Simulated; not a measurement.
# The interstitial Ti_i (tetrahedral) in Si (Fd-3m) at charge +1

One charge state (+1) of a interstitial in Si (Fd-3m), run in a cell of 64 host atoms with 1 Ti put in.

Main program and level: unnamed code; plane-wave PAW DFT, PBE; relaxation and single points of a defect supercell at fixed charge in a uniform background.

## Step 1: The starting structure

The cell holds 65 atoms: 64 Si and 1 Ti. Its edges and angles: a = 10.940 Å, b = 10.940 Å, c = 10.940 Å, α = 90.0°, β = 90.0°, γ = 90.0°. It derives from Si (space group Fd-3m). Nearest the centre at fractional (0.500, 0.500, 0.750): Ti65 at 0.00 Å, Si31 at 2.37 Å, Si46 at 2.37 Å, Si61 at 2.37 Å, Si16 at 2.37 Å, Si49 at 2.73 Å, Si27 at 2.73 Å, Si42 at 2.73 Å. The cell carries charge +1.

Known beforehand: the electronic dielectric constant, 12.98, and the static one, 12.98, from a response run on this crystal (DFPT, PBE) at that run's own cell.

The cell's shortest repeat is 10.9 Å.

Spin is on, and the cell's moment is fixed at 1 μB.

## Step 2: Relaxation, PBE

Each atom starts 0.05 Å or so off its site in a random direction: a symmetric start keeps its symmetry, and would miss off-centre moves and Jahn–Teller distortions. Forces are taken at the zone centre alone. The cell holds 1 electron fewer than the neutral one, with a uniform background that keeps it neutral on the whole. The electron count is odd, so at least one spin is unpaired; this run locks the moment at 1 μB.

qp1_M1.relax_smeared/input.yaml

```yaml
crystal:
  lattice:
    - [10.93956825, 0.0, 0.0]
    - [0.0, 10.93956825, 0.0]
    - [0.0, 0.0, 10.93956825]
  atoms:
    - { symbol: Si, position: [0.0, 0.0, 0.0] }
    - { symbol: Si, position: [0.0, 0.25, 0.25] }
    - { symbol: Si, position: [0.25, 0.0, 0.25] }
    - { symbol: Si, position: [0.25, 0.25, 0.0] }
    - { symbol: Si, position: [0.125, 0.125, 0.125] }
    - { symbol: Si, position: [0.125, 0.375, 0.375] }
    - { symbol: Si, position: [0.375, 0.125, 0.375] }
    - { symbol: Si, position: [0.375, 0.375, 0.125] }
    - { symbol: Si, position: [0.0, 0.0, 0.5] }
    - { symbol: Si, position: [0.0, 0.25, 0.75] }
    - { symbol: Si, position: [0.25, 0.0, 0.75] }
    - { symbol: Si, position: [0.25, 0.25, 0.5] }
    - { symbol: Si, position: [0.125, 0.125, 0.625] }
    - { symbol: Si, position: [0.125, 0.375, 0.875] }
    - { symbol: Si, position: [0.375, 0.125, 0.875] }
    - { symbol: Si, position: [0.375, 0.375, 0.625] }
    - { symbol: Si, position: [0.0, 0.5, 0.0] }
    - { symbol: Si, position: [0.0, 0.75, 0.25] }
    - { symbol: Si, position: [0.25, 0.5, 0.25] }
    - { symbol: Si, position: [0.25, 0.75, 0.0] }
    - { symbol: Si, position: [0.125, 0.625, 0.125] }
    - { symbol: Si, position: [0.125, 0.875, 0.375] }
    - { symbol: Si, position: [0.375, 0.625, 0.375] }
    - { symbol: Si, position: [0.375, 0.875, 0.125] }
    - { symbol: Si, position: [0.0, 0.5, 0.5] }
    - { symbol: Si, position: [0.0, 0.75, 0.75] }
    - { symbol: Si, position: [0.25, 0.5, 0.75] }
    - { symbol: Si, position: [0.25, 0.75, 0.5] }
    - { symbol: Si, position: [0.125, 0.625, 0.625] }
    - { symbol: Si, position: [0.125, 0.875, 0.875] }
    - { symbol: Si, position: [0.375, 0.625, 0.875] }
    - { symbol: Si, position: [0.375, 0.875, 0.625] }
    - { symbol: Si, position: [0.5, 0.0, 0.0] }
    - { symbol: Si, position: [0.5, 0.25, 0.25] }
    - { symbol: Si, position: [0.75, 0.0, 0.25] }
    - { symbol: Si, position: [0.75, 0.25, 0.0] }
    - { symbol: Si, position: [0.625, 0.125, 0.125] }
    - { symbol: Si, position: [0.625, 0.375, 0.375] }
    - { symbol: Si, position: [0.875, 0.125, 0.375] }
    - { symbol: Si, position: [0.875, 0.375, 0.125] }
    - { symbol: Si, position: [0.5, 0.0, 0.5] }
    - { symbol: Si, position: [0.5, 0.25, 0.75] }
    - { symbol: Si, position: [0.75, 0.0, 0.75] }
    - { symbol: Si, position: [0.75, 0.25, 0.5] }
    - { symbol: Si, position: [0.625, 0.125, 0.625] }
    - { symbol: Si, position: [0.625, 0.375, 0.875] }
    - { symbol: Si, position: [0.875, 0.125, 0.875] }
    - { symbol: Si, position: [0.875, 0.375, 0.625] }
    - { symbol: Si, position: [0.5, 0.5, 0.0] }
    - { symbol: Si, position: [0.5, 0.75, 0.25] }
    - { symbol: Si, position: [0.75, 0.5, 0.25] }
    - { symbol: Si, position: [0.75, 0.75, 0.0] }
    - { symbol: Si, position: [0.625, 0.625, 0.125] }
    - { symbol: Si, position: [0.625, 0.875, 0.375] }
    - { symbol: Si, position: [0.875, 0.625, 0.375] }
    - { symbol: Si, position: [0.875, 0.875, 0.125] }
    - { symbol: Si, position: [0.5, 0.5, 0.5] }
    - { symbol: Si, position: [0.5, 0.75, 0.75] }
    - { symbol: Si, position: [0.75, 0.5, 0.75] }
    - { symbol: Si, position: [0.75, 0.75, 0.5] }
    - { symbol: Si, position: [0.625, 0.625, 0.625] }
    - { symbol: Si, position: [0.625, 0.875, 0.875] }
    - { symbol: Si, position: [0.875, 0.625, 0.875] }
    - { symbol: Si, position: [0.875, 0.875, 0.625] }
    - { symbol: Ti, position: [0.5, 0.5, 0.750332], spin: 1.0 }
  host:
    repeats: [2, 2, 2]
    atoms:
      - { symbol: Si, position: [0.0, 0.0, 0.0] }
      - { symbol: Si, position: [0.0, 0.5, 0.5] }
      # ... 6 more atoms of the perfect host
total_charge: 1
basis:
  ecutwfc: 420
  xc_grid: 2
hamiltonian:
  xc: pbe
kpoints:
  mp_grid: { grid: [1, 1, 1] }
magnetization:
  spin_polarized: true
  initial_magnetization: 1
  spin_locking: { lock_magnetization: hard }
scf:
  occupations: { method: fermi_dirac, width: 0.01 }
  max_iter: 80
output:
  forces: true
  charged_corrections:
    epsilon: 12.98
    static_epsilon: 12.98
    defect_position: [0.5, 0.5, 0.750332]
relax:
  f_tol: 0.01
  max_steps: 80
  random_displacement: { amplitude: 0.05, seed: 682 }
checkpoint:
  write: "../qp1_M1.relax_smeared.run"
  compress: false
  write_wavefunctions: true
  write_every: 100000
```

Command:

```bash
$ dft run input.yaml --threads 4 --pin off --max-ram 9420MiB --backend cpu --events-out ev --progress --plain --runs-dir out
```

Numbers of over 12 decimals in the logs are rounded to 6 here.

Log:

```text
[... repeated set-up lines and file paths are left out, and long positions are rounded to six places ...]
Engine: dft, aarch64-unknown-linux-gnu
Pseudopotentials: kind: paw
Pseudopotential: Si, paw, valence charge 4, recommended cutoff 420 eV (normal), Si.paw
Pseudopotential: Ti, paw, valence charge 12, recommended cutoff 420 eV (normal), Ti.paw
Functional definition: PBE
  parameter kappa = 0.804
  parameter beta = 0.066725
  exchange = pbe_x(kappa = kappa, mu = beta*pi^2/3)
  correlation = pbe_c(beta = beta)
Crystal: 65 atoms, lattice volume = 1309.184 Å³
Basis set: ecut = 420 eV, 25677 PW (Γ), exchange–correlation on 150×150×150 points (8 copies of the dense FFT grid, shifted against one another)
Bands: 199, of which v1, the nominal top of the filled ones, is band 134 counted from 1 (133 counted from 0)
Symmetry: 1 space group operations
k-points: 1
Non-local potential: Si, projectors of the file, l = 0: 2, l = 1: 2, l = 2: 2
Non-local potential: Ti, projectors of the file, l = 0: 3, l = 1: 2, l = 2: 3, l = 3: 1
PAW form: soft (Blöchl's): semilocal exchange-correlation on the pseudo side does not see the compensation charge
PAW one-centre angular grid: Si, 110 points (default); XC on 64 Gauss nodes
PAW one-centre angular grid: Ti, 590 points (default); XC on 64 Gauss nodes
Initial density: superposition of atomic densities (chi_scale 0.1, normalization cell)
Starting moments: Σ|m| = 1 μB on 1 of 65 sites
Initial wavefunctions: pseudopotential atomic-orbital guess
Functional: x = pbe(κ = 0.804, μ = 0.219515), c = pbe(β = 0.066725)
SCF iter   1: F=—  HF=-43195.185944 eV  |F-HF|=—  |Δ(HF+E_count)|=         —  Δρ=2.37e-2 (↑2.34e-2 ↓2.37e-2)  dr2=2.97e1  dr2_m=7.37e-2  M=1.000 μB ∫|m|=1.438 μB  β_m=0.30  ethr=3.10e-3  ⟨swp⟩=6.0  Hψ=1805  notcnv=0  defer=85
preconditioner: auto → Resta (q_TF=auto, 2.093 Å⁻¹)  ε∞=5.3  [insulator: Δε(μ)=0.026 eV  Ē_g=7.930 eV  σ=0.010 eV  W_gap=0.57  n_scr=202 (ndim 8)  ℏωp=16.5 eV  f_vac=0.000  D(μ)=77.36/eV (n_scr^D=750)  ε∞_Penn≈5.3]
spin=Collinear: Resta preconditioning applied to the charge; magnetization (m = ρ↑ − ρ↓) channel mixes plain (no charge-response kernel on spin).
SCF iter   2: F=—  HF=-43192.856035 eV  |F-HF|=—  |Δ(HF+E_count)|=    2.33e0  Δρ=1.78e-2 (↑1.75e-2 ↓1.78e-2)  dr2=1.68e1  dr2_m=5.32e-2  M=1.000 μB ∫|m|=1.595 μB  β_m=0.65  ethr=3.10e-3  ⟨swp⟩=2.5  Hψ=468  notcnv=0  defer=103
SCF iter   3: F=—  HF=-43189.664110 eV  |F-HF|=—  |Δ(HF+E_count)|=    3.19e0  Δρ=1.64e-3 (↑1.57e-3 ↓1.64e-3)  dr2=1.40e-1  dr2_m=3.41e-3  M=1.000 μB ∫|m|=2.169 μB  β_m=0.78  ethr=3.10e-3  ⟨swp⟩=4.0  Hψ=693  notcnv=0  defer=110
SCF iter   4: F=—  HF=-43189.778514 eV  |F-HF|=—  |Δ(HF+E_count)|=         —  Δρ=1.42e-3 (↑1.42e-3 ↓6.89e-4)  dr2=5.48e-2  dr2_m=7.83e-3  M=1.000 μB ∫|m|=2.223 μB  β_m=0.78  ethr=5.23e-5  ⟨swp⟩=3.0  Hψ=749  notcnv=0  defer=110
SCF iter   5: F=—  HF=-43189.805539 eV  |F-HF|=—  |Δ(HF+E_count)|=   2.70e-2  Δρ=6.01e-4 (↑2.57e-4 ↓6.01e-4)  dr2=1.24e-2  dr2_m=9.27e-4  M=1.000 μB ∫|m|=2.277 μB  β_m=0.79  ethr=2.05e-5  ⟨swp⟩=3.0  Hψ=701  notcnv=0  defer=110
SCF iter   6: F=—  HF=-43189.810829 eV  |F-HF|=—  |Δ(HF+E_count)|=   5.29e-3  Δρ=3.39e-4 (↑3.39e-4 ↓1.54e-4)  dr2=2.57e-3  dr2_m=3.71e-4  M=1.000 μB ∫|m|=2.291 μB  β_m=0.81  ethr=4.66e-6  ⟨swp⟩=2.5  Hψ=687  notcnv=0  defer=110
SCF iter   7: F=—  HF=-43189.812433 eV  |F-HF|=—  |Δ(HF+E_count)|=   1.60e-3  Δρ=1.05e-4 (↑9.18e-5 ↓1.05e-4)  dr2=3.87e-4  dr2_m=8.57e-5  M=1.000 μB ∫|m|=2.304 μB  β_m=0.84  ethr=9.63e-7  ⟨swp⟩=2.0  Hψ=686  notcnv=0  defer=110
SCF iter   8: F=—  HF=-43189.812779 eV  |F-HF|=—  |Δ(HF+E_count)|=   3.46e-4  Δρ=5.48e-5 (↑5.06e-5 ↓5.48e-5)  dr2=1.48e-5  dr2_m=3.09e-5  M=1.000 μB ∫|m|=2.310 μB  β_m=0.92  ethr=1.45e-7  ⟨swp⟩=2.0  Hψ=663  notcnv=0  defer=110
SCF iter   9: F=—  HF=-43189.812904 eV  |F-HF|=—  |Δ(HF+E_count)|=   1.25e-4  Δρ=4.06e-5 (↑4.06e-5 ↓3.69e-5)  dr2=8.42e-6  dr2_m=1.66e-5  M=1.000 μB ∫|m|=2.312 μB  β_m=0.96  ethr=5.55e-9  ⟨swp⟩=4.0  Hψ=836  notcnv=0  defer=110
SCF iter  10: F=—  HF=-43189.813040 eV  |F-HF|=—  |Δ(HF+E_count)|=   1.36e-4  Δρ=1.98e-5 (↑1.98e-5 ↓1.91e-5)  dr2=6.99e-6  dr2_m=4.15e-6  M=1.000 μB ∫|m|=2.315 μB  β_m=0.98  ethr=3.15e-9  ⟨swp⟩=3.5  Hψ=936  notcnv=0  defer=110
SCF iter  11: F=—  HF=-43189.813078 eV  |F-HF|=—  |Δ(HF+E_count)|=   3.80e-5  Δρ=1.14e-5 (↑1.14e-5 ↓7.57e-6)  dr2=6.60e-6  dr2_m=7.28e-7  M=1.000 μB ∫|m|=2.317 μB  β_m=0.99  ethr=2.62e-9  ⟨swp⟩=3.0  Hψ=928  notcnv=0  defer=110
SCF iter  12: F=—  HF=-43189.813081 eV  |F-HF|=—  |Δ(HF+E_count)|=   2.69e-6  Δρ=3.76e-6 (↑3.76e-6 ↓2.86e-6)  dr2=2.18e-7  dr2_m=1.10e-7  M=1.000 μB ∫|m|=2.316 μB  β_m=1.00  ethr=2.47e-9  ⟨swp⟩=2.0  Hψ=667  notcnv=0  defer=110
SCF iter  13: F=—  HF=-43189.813081 eV  |F-HF|=—  |Δ(HF+E_count)|=   6.30e-7  Δρ=1.20e-6 (↑1.14e-6 ↓1.20e-6)  dr2=8.47e-8  dr2_m=6.08e-9  M=1.000 μB ∫|m|=2.315 μB  β_m=0.99  ethr=8.18e-11  ⟨swp⟩=3.5  Hψ=874  notcnv=0  defer=110
SCF iter  14: F=-43189.813081 eV  HF=-43189.813081 eV  |F-HF|=1.63e-8  |Δ(HF+E_count)|=   3.94e-8  Δρ=3.95e-7 (↑3.95e-7 ↓3.45e-7)  dr2=2.06e-8  dr2_m=5.55e-10  M=1.000 μB ∫|m|=2.315 μB  ethr=3.17e-11  ⟨swp⟩=1.0  Hψ=1074  notcnv=0
SCF 1 converged in 14 iterations: F = -43189.813081 eV  dr2 = 2.06e-8
  greatest PAW one-centre occupation: 0.999 electrons in one spin orbital (limit 2), on the Ti atom at site 64 (counted from 0), in its partial waves of l = 0
relax step   1: F+E_penalty+E_count = -43189.81308147 eV  Δ(F+E_penalty+E_count) = +0.000e0 eV  max|allowed force component| = 1.384e0 eV/Å  Δτ_max = 0.0000 Å  (14 SCF iters, dr2 threshold 2.50e-6 eV, accepted)
[... the SCF cycles and remarks between the steps are left out from here to the last step ...]
relax step   2: F+E_penalty+E_count = -43191.05455433 eV  Δ(F+E_penalty+E_count) = -1.241e0 eV  max|allowed force component| = 3.519e-1 eV/Å  Δτ_max = 0.1103 Å  (9 SCF iters, dr2 threshold 1.00e-4 eV, accepted)
relax step   3: F+E_penalty+E_count = -43191.13013515 eV  Δ(F+E_penalty+E_count) = -7.558e-2 eV  max|allowed force component| = 7.819e-2 eV/Å  Δτ_max = 0.0368 Å  (10 SCF iters, dr2 threshold 7.74e-6 eV, accepted)
relax step   4: F+E_penalty+E_count = -43191.13953283 eV  Δ(F+E_penalty+E_count) = -9.398e-3 eV  max|allowed force component| = 6.376e-2 eV/Å  Δτ_max = 0.0167 Å  (10 SCF iters, dr2 threshold 3.82e-7 eV, accepted)
relax step   5: F+E_penalty+E_count = -43191.14108958 eV  Δ(F+E_penalty+E_count) = -1.557e-3 eV  max|allowed force component| = 1.072e-2 eV/Å  Δτ_max = 0.0084 Å  (8 SCF iters, dr2 threshold 2.54e-7 eV, accepted)
SCF iter   1: F=—  HF=-43191.141875 eV  |F-HF|=—  |Δ(HF+E_count)|=         —  Δρ=4.33e-5 (↑4.24e-5 ↓4.33e-5)  dr2=7.60e-5  dr2_m=1.41e-6  M=1.000 μB ∫|m|=2.380 μB  β_m=0.65  ethr=2.62e-7  ⟨swp⟩=4.5  Hψ=928  notcnv=0  defer=110
SCF iter   2: F=—  HF=-43191.141170 eV  |F-HF|=—  |Δ(HF+E_count)|=   7.05e-4  Δρ=1.85e-5 (↑1.76e-5 ↓1.85e-5)  dr2=1.13e-5  dr2_m=2.80e-7  M=1.000 μB ∫|m|=2.380 μB  β_m=0.65  ethr=2.85e-8  ⟨swp⟩=1.0  Hψ=458  notcnv=0  defer=110
SCF iter   3: F=—  HF=-43191.141170 eV  |F-HF|=—  |Δ(HF+E_count)|=   7.81e-7  Δρ=3.99e-6 (↑3.44e-6 ↓3.99e-6)  dr2=6.59e-7  dr2_m=2.55e-8  M=1.000 μB ∫|m|=2.380 μB  β_m=0.73  ethr=4.24e-9  ⟨swp⟩=2.5  Hψ=585  notcnv=0  defer=110
SCF iter   4: F=—  HF=-43191.141171 eV  |F-HF|=—  |Δ(HF+E_count)|=   1.61e-7  Δρ=1.29e-6 (↑1.29e-6 ↓1.20e-6)  dr2=4.47e-8  dr2_m=1.12e-8  M=1.000 μB ∫|m|=2.380 μB  β_m=0.86  ethr=2.47e-10  ⟨swp⟩=2.0  Hψ=544  notcnv=0  defer=110
SCF iter   5: F=—  HF=-43191.141171 eV  |F-HF|=—  |Δ(HF+E_count)|=   4.43e-8  Δρ=8.00e-7 (↑7.32e-7 ↓8.00e-7)  dr2=5.52e-9  dr2_m=6.56e-9  M=1.000 μB ∫|m|=2.380 μB  β_m=0.93  ethr=1.67e-11  ⟨swp⟩=2.5  Hψ=673  notcnv=0  defer=110
iter 6 did not close the SCF: its close was put off for a magnetic moment that had not settled (scf_convergence_deferred on its scf_iter line)
SCF iter   6: F=-43191.141171 eV  HF=-43191.141171 eV  |F-HF|=4.70e-8  |Δ(HF+E_count)|=   2.76e-8  Δρ=7.42e-7 (↑7.42e-7 ↓7.05e-7)  dr2=5.65e-8  dr2_m=3.05e-9  M=1.000 μB ∫|m|=2.380 μB  β_m=0.97  ethr=2.07e-12  ⟨swp⟩=1.0  Hψ=1084  notcnv=0
iter 7 did not close the SCF: its close was put off for a magnetic moment that had not settled (scf_convergence_deferred on its scf_iter line)
SCF iter   7: F=-43191.141171 eV  HF=-43191.141171 eV  |F-HF|=9.45e-9  |Δ(HF+E_count)|=   1.76e-8  Δρ=4.83e-7 (↑4.64e-7 ↓4.83e-7)  dr2=1.39e-8  dr2_m=1.72e-9  M=1.000 μB ∫|m|=2.380 μB  β_m=0.98  ethr=2.07e-12  ⟨swp⟩=1.0  Hψ=1102  notcnv=0
iter 8 did not close the SCF: its close was put off for a magnetic moment that had not settled (scf_convergence_deferred on its scf_iter line)
SCF iter   8: F=-43191.141171 eV  HF=-43191.141171 eV  |F-HF|=5.95e-8  |Δ(HF+E_count)|=   2.38e-8  Δρ=6.37e-7 (↑6.37e-7 ↓5.48e-7)  dr2=6.35e-8  dr2_m=4.41e-10  M=1.000 μB ∫|m|=2.380 μB  β_m=0.99  ethr=2.07e-12  ⟨swp⟩=1.0  Hψ=1219  notcnv=0
SCF iter   9: F=-43191.141171 eV  HF=-43191.141171 eV  |F-HF|=4.18e-9  |Δ(HF+E_count)|=   1.73e-9  Δρ=1.98e-7 (↑1.98e-7 ↓1.58e-7)  dr2=4.61e-9  dr2_m=5.58e-11  M=1.000 μB ∫|m|=2.380 μB  ethr=2.07e-12  ⟨swp⟩=1.0  Hψ=1081  notcnv=0
SCF 6 converged in 9 iterations: F = -43191.141171 eV  dr2 = 4.61e-9
relax step   6: F+E_penalty+E_count = -43191.14117076 eV  Δ(F+E_penalty+E_count) = -8.118e-5 eV  max|allowed force component| = 5.747e-3 eV/Å  Δτ_max = 0.0025 Å  (9 SCF iters, accepted)
NSCF: frozen V_eff on 1 k-points
the band table was solved once a step of the walk had ended and its energy, with any forces and stress, was formed, with the checks that follow a solve (2202 applications of the Hamiltonian). They found nothing against the state; [...]
SCF converged after 9 iterations
Stability checked in part: among states of this total moment the steps that led to this state did not find it unstable. No probe was made; neither looks for a lower state of another moment (fixed_total_moment; see scf.lower_state_search)
Magnetization: 1.0000 μB (134.0000 up, 133.0000 down)
Absolute magnetization: 2.4162 μB (∫|ρ↑−ρ↓|, with the PAW one-centre terms)
Spin contamination: 1.0043 ħ² per cell (⟨S²⟩ above its minimum at these occupations)
Per-site moments (μB) at R_I (Å): [(0.00500609, 0.976298), (0.00501288, 0.976308), (0.00501174, 0.976282), [... 62 left out ...]
Free energy (F): -43191.141171 eV
Harris-Foulkes:  -43191.141171 eV  (|F-HF|=4.18e-9)
Internal energy: -43191.140470 eV  (E = F + TS)
E sigma→0 (E₀):  -43191.140820 eV
Entropy (-TS):   -0.000701 eV (-0.011 meV/atom)
Fermi energy:    6.503638 (↑ 6.487493, ↓ 6.519072) eV
--- Per-component energies (eV) ---
  E_band       = 70.692593
  E_kinetic    = 2852.697806
  E_local      = -3748.701505  (includes V_loc(G=0)·N_el)
  E_nonlocal   = 1658.374817
  E_hartree    = 1369.603233
  E_xc         = -3616.649061
  E_vxc        = -3097.664072  (∫ρ·V_xc dr)
  E_paw        = -33868.474572  (= ΣΔE_a)
  E_vpaw       = -333.217723  (= ΣTr[D̂ρ^β])
  E_aug_tail   = 0.000502  (compensation charges beyond the density's cutoff)
  E_ewald      = -7837.991691
  E_smearing   = -0.000701  (= −TS)
  E_closure    = -0.000000  (closes the sum)
  E_deformation_potential = 12.600692  (in the stress; not in F)
  Σ components = -43191.141171   (vs F -43191.141171, Δ=0.00e0)
--- Forces (eV/Å), atoms counted from 1 ---
  atom   1  Si    -0.00044013    -0.00057406     0.00060225
  atom   2  Si     0.00035630    -0.00276493    -0.00032444
  [... 13 atoms left out ...]
  atom  16  Si     0.00017793    -0.00255199     0.00247221
  [... 10 atoms left out ...]
  atom  27  Si     0.00155945     0.00038125     0.00003787
  [... 3 atoms left out ...]
  atom  31  Si     0.00216116     0.00249160    -0.00317944
  [... 10 atoms left out ...]
  atom  42  Si    -0.00136086    -0.00231229     0.00163249
  [... 3 atoms left out ...]
  atom  46  Si     0.00013983     0.00001796    -0.00316072
  [... 2 atoms left out ...]
  atom  49  Si     0.00064647     0.00130224    -0.00574688
  [... 8 atoms left out ...]
  atom  58  Si     0.00124948    -0.00254775    -0.00018624
  atom  59  Si     0.00133587     0.00238225     0.00196161
  [... 1 atom left out ...]
  atom  61  Si    -0.00022594     0.00196850     0.00488576
  [... 3 atoms left out ...]
  atom  65  Ti    -0.00125208    -0.00029939     0.00125698
  max |Σ_I F_I| component: 3.01e-6 eV/Å
--- Charged-cell corrections in eV (Makov–Payne, q = +1.000 e, ε = 12.980) ---
  F (periodic)     = -43191.141171  (uncorrected; the corrections below are reported, never added to it)
  E_corr1          = +0.143864  (monopole, q²α_M/2εL)
  F Makov-Payne    = -43190.997307  (F + E_corr1; no measured alignment; for a localised charge, not one spread in a band: unchecked)
  no potential alignment in this run, which stands beside a crystal: run the host's input off dft write-host-input, and read the two finished runs by dft place-levels (neither reads a slab, a wire or a sheet, whose cell leaves a vacuum)
--- Band table (eV) ---
  k-point 0 ↑: bands = ["-50.2708", "-26.6939", "-26.6926", "-26.5317", [... 191 left out ...] "10.9302", "10.9390", "10.9394", "10.9684"]
  k-point 0 ↓: bands = ["-50.0441", "-26.5109", "-26.3620", "-26.3604", [... 191 left out ...] "10.9456", "10.9460", "10.9562", "10.9810"]
--- Relaxed structure (6 steps of the walk, 6 accepted, 0 SCFs on fresh bases) ---
  F+E_penalty+E_count = -43191.14117076 eV   max|allowed force component| = 5.747e-3 eV/Å
  atoms:
    - { symbol: Si, position: [0.000178, -0.000344, -0.000251] }
    - { symbol: Si, position: [0.000177, 0.249392, 0.249439] }
    [... 13 atoms left out ...]
    - { symbol: Si, position: [0.370555, 0.370127, 0.619807] }
    [... 10 atoms left out ...]
    - { symbol: Si, position: [0.245910, 0.499527, 0.749599] }
    [... 3 atoms left out ...]
    - { symbol: Si, position: [0.370487, 0.629204, 0.879124] }
    [... 10 atoms left out ...]
    - { symbol: Si, position: [0.500041, 0.245503, 0.749567] }
    [... 3 atoms left out ...]
    - { symbol: Si, position: [0.629741, 0.370026, 0.879121] }
    [... 2 atoms left out ...]
    - { symbol: Si, position: [0.500013, 0.499497, 0.003722] }
    [... 8 atoms left out ...]
    - { symbol: Si, position: [0.500222, 0.753902, 0.749379] }
    - { symbol: Si, position: [0.754378, 0.499716, 0.749337] }
    [... 1 atom left out ...]
    - { symbol: Si, position: [0.629853, 0.629356, 0.619598] }
    [... 3 atoms left out ...]
    - { symbol: Ti, position: [0.500161, 0.499668, 0.749467] }
```

The job ended after 2 min (4 threads of Arm Neoverse V1, shared host; peak memory 1.8 GiB).

The steps of the relaxation:

```tsv
step	energy less that of the first step (eV)	largest force component (eV/Å)
1	0.0000	1.3841
2	-1.2415	0.3519
3	-1.3171	0.0782
4	-1.3265	0.0638
5	-1.3280	0.0107
6	-1.3281	0.0057
```

The atoms that moved most (Å, from the sites as typed, ahead of the random displacement, the mean shift of all atoms taken out):

```tsv
atom	dx	dy	dz	length
Si61	0.051	0.051	-0.053	0.089
Si31	-0.051	0.050	0.051	0.088
Si46	0.050	-0.051	0.051	0.088
Si16	-0.051	-0.050	-0.050	0.087
Si60	0.042	0.042	-0.041	0.073
Si20	-0.039	0.043	0.039	0.070
Si36	0.043	-0.039	0.039	0.070
Si12	-0.039	-0.039	-0.042	0.069
```

The largest force component ends at 0.0057 eV/Å, within the tolerance of 0.01 eV/Å. The energy fell by 1.33 eV, counted from the randomly displaced start.

Neighbours of Ti65 at the end:

```tsv
atom	distance (Å)
Si16	2.456
Si31	2.456
Si46	2.456
Si61	2.458
Si42	2.780
Si59	2.781
Si58	2.781
Si27	2.781
Si49	2.781
Si57	2.783
```

[end of part 1 of 2]

[Logs are printed without paths, hosts, clocks, repeated set-up lines and the standing remarks that a program may print on its own settings, such as how far it seeks lower states.]

[Hosts, paths, dates, database ids (printed as entryN), source tags and the programs' standing remarks are cut or masked in the printed files.]

[A defect's name tells the site on which it was built; relaxed atoms can leave that site.]

[For some hosts the program warned that the k-mesh of the response run may be too coarse for force constants and the static dielectric constant; such warnings are not shown here.]
